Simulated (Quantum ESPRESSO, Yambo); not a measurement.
Two runs on BN (Qingsongite).

```xyz
2
Lattice="0.0000 1.8075 1.8075 1.8075 0.0000 1.8075 1.8075 1.8075 0.0000" Properties=species:S:1:pos:R:3 pbc="T T T"
B     0.0000    0.0000    0.0000
N     0.9037    0.9038    0.9037
```

The cell and positions come from the Crystallography Open Database and are kept as given unless a step says otherwise.

The first (Yambo, G0W0 on PBE, norm-conserving files, 6×6×6 mesh, 30 bands, screening to 129.3 eV, Godby-Needs plasmon pole) moved the gap on the mesh from 4.53 eV to 5.87 eV.

What gap does the second give (Yambo, evGW on PBE, norm-conserving files, 6×6×6 mesh, 30 bands, screening to 129.3 eV, Godby-Needs plasmon pole, carried to self-consistency)?

6.47 eV, that is +0.60 eV from the first. Updating W too weakens the screening and widens the gap further.

The 6×6×6 mesh is coarse for this cell, which bears on the long-range parts of exchange and screening.

Wall times in the study that this comes from, which may hold more runs than are used here (PBE, BN, 2 atoms, cutoff 72 Ry), all on 4 MPI ranks of Arm Neoverse V1, shared host:

| program | run | k-mesh | bands | runs | wall time |
| --- | --- | --- | --- | --- | --- |
| Quantum ESPRESSO's pw.x | SCF | 10×10×10 | – | 1 | 2.3 s |
| Quantum ESPRESSO's pw.x | states at fixed density | 6×6×6 | 30 | 1 | 1.4 s |

Each time is that of one step. Some steps read the files of earlier runs, which need not all be listed here.

[Paths, hosts, dates, memory and timing lines, banners, echoed tables and standing remarks are left out of the program output.]

[Logs are printed without paths, hosts, clocks, repeated set-up lines and the standing remarks that a program may print on its own settings, such as how far it seeks lower states.]

[Runs of the session that timed out or met a known fault of the program may be left out.]

[Hosts, paths, dates, database ids (printed as entryN), source tags and the programs' standing remarks are cut or masked in the printed files.]

[This study's Quantum ESPRESSO runs used version 7.5.]
